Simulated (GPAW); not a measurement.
Ca3BiN (Pm-3m), treated twice.

It takes space group Pm-3m (No. 221, cubic). Conventional cell: a = 4.888 Å, b = 4.888 Å, c = 4.888 Å, α = 90.00°, β = 90.00°, γ = 90.00°. Nearest to Ca lie 2 N at 2.44 Å. Bi has 12 Ca at 3.46 Å nearest. Nearest to N lie 6 Ca at 2.44 Å. Farther neighbours and most contacts between anions are not listed.

```xyz
5
Lattice="4.8884 0.0000 0.0000 0.0000 4.8884 0.0000 0.0000 0.0000 4.8884" Properties=species:S:1:pos:R:3 pbc="T T T"
Ca    0.0000    2.4442    2.4442
Ca    2.4442    0.0000    2.4442
Ca    2.4442    2.4442    0.0000
Bi    0.0000    0.0000    0.0000
N     2.4442    2.4442    2.4442
```

The cell and positions come from the Crystallography Open Database and are kept as given unless a step says otherwise. Spin-orbit coupling is left out unless a run names it.

The first (GPAW, G0W0 on LDA, PAW, 2×2×2 mesh, 182 bands, screening to 78 eV, Godby-Needs plasmon pole) moved the gap on the mesh from 0.37 eV to 1.07 eV.

**Question.** What gap does the second give (GPAW, one-shot HSE06 on LDA, PAW, 2×2×2 mesh, static)?

1.55 eV, that is +0.48 eV from the first. A hybrid holds a fixed share of exchange, and no screening is computed.

The 2×2×2 mesh is coarse for this cell, which bears on the long-range parts of exchange and screening.

Wall times in the study that this comes from, which may hold more runs than are used here (GPAW, Ca3BiN, 5 atoms, cutoff 600 eV), all on 4 MPI ranks of Intel Xeon Platinum 8175M at 2.50GHz (Skylake/Cascade Lake), shared host:

| run | level | k-mesh | bands | screening cutoff | frequencies | wall time |
| --- | --- | --- | --- | --- | --- | --- |
| SCF | LDA | 6×6×6 | – | – | – | 33 s |
| states at fixed density | LDA | 2×2×2 | 403 | – | – | 56 s |
| G0W0 | LDA | 2×2×2 | 182 | 78 eV | plasmon pole | 23 s |
| hybrid levels | HSE06 on LDA | 2×2×2 | – | – | – | 5.1 s |

Each time is that of one step. Some steps read the files of earlier runs, which need not all be listed here.

[Paths, hosts, dates, memory and timing lines, banners, echoed tables and standing remarks are left out of the program output.]

[Logs are printed without paths, hosts, clocks, repeated set-up lines and the standing remarks that a program may print on its own settings, such as how far it seeks lower states.]

[Runs of the session that timed out or met a known fault of the program may be left out.]

[Hosts, paths, dates, database ids (printed as entryN), source tags and the programs' standing remarks are cut or masked in the printed files.]
